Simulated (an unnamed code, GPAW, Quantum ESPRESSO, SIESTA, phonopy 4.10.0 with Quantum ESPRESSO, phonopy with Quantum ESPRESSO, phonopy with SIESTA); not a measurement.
ZrC, space group Fm-3m: phonon density of states against wavenumber.

Level of theory: DFT PBEsol, plane waves, GBRV ultrasoft pseudopotentials, in phonopy 4.10.0 with Quantum ESPRESSO 7.5. Run with X PBEsol, P GBRV ultrasoft, cutoff 45 Ry, smearing width 0.00735 Ry, 7×7×7 k-mesh, own relaxed cell on, 2×2×2 supercell, displacement 0.03 Å, n displaced cells 2.

The database entry behind the starting cell differs from later determinations by our own check (an axis about 0.7 % long against later determinations), so it need not match the best structure at ambient conditions.

The phonon density of states has structure finer than the step of the table below, so its rows give means over 25 cm⁻¹, whole bins alone (the curve runs from -10 to 694 cm⁻¹). Peaks (cm⁻¹: height): C 499.4: 0.0435; Zr 198.2: 0.0327, 269.0: 0.0220.

Phonopy on the run's constants, 21x21x21 mesh, Gaussian sigma 5.0 cm-1. Table of phonon density of states by wavenumber; means over each step; values in 1/cm⁻¹/cell:

```tsv
wavenumber (cm⁻¹)	C	Zr
25	6.1e-6	5.5e-5
50	3.0e-5	2.4e-4
75	5.8e-5	5.6e-4
100	1.1e-4	0.00130
125	1.7e-4	0.00265
150	2.2e-4	0.00560
175	2.4e-4	0.0149
200	2.0e-4	0.0307
225	1.0e-4	0.0202
250	6.4e-5	0.0133
275	5.1e-5	0.0181
300	1.8e-5	0.00870
325	1.2e-6	0.00239
350	0	1.0e-5
375	0	0
400	0	0
425	1.6e-5	1.0e-6
450	0.00191	1.8e-4
475	0.0133	4.0e-4
500	0.0359	3.7e-4
525	0.0233	1.5e-4
550	0.0181	8.1e-5
575	0.0109	5.1e-5
600	0.00828	3.1e-5
625	0.00465	1.0e-5
650	0.00221	0
675	1.6e-4	0
```

What are the main numbers here, and why do they look so?

The phonon density of states (C) has its highest peak at 499 cm⁻¹. The top quarter of the spectrum is 99 % motion of C, the lightest element.

The run (Quantum ESPRESSO, forces on displaced supercells, PBEsol, ZrC, 2 atoms in the unit cell, k-mesh 7×7×7, supercell 2×2×2) took 13 min on 4 threads of Arm Neoverse V2, shared host.

[Host names and launcher messages were left out of these logs when they were recorded.]

[Logs are printed without paths, hosts, clocks, repeated set-up lines and the standing remarks that a program may print on its own settings, such as how far it seeks lower states.]

[Hosts, paths, dates, database ids (printed as entryN), source tags and the programs' standing remarks are cut or masked in the printed files.]
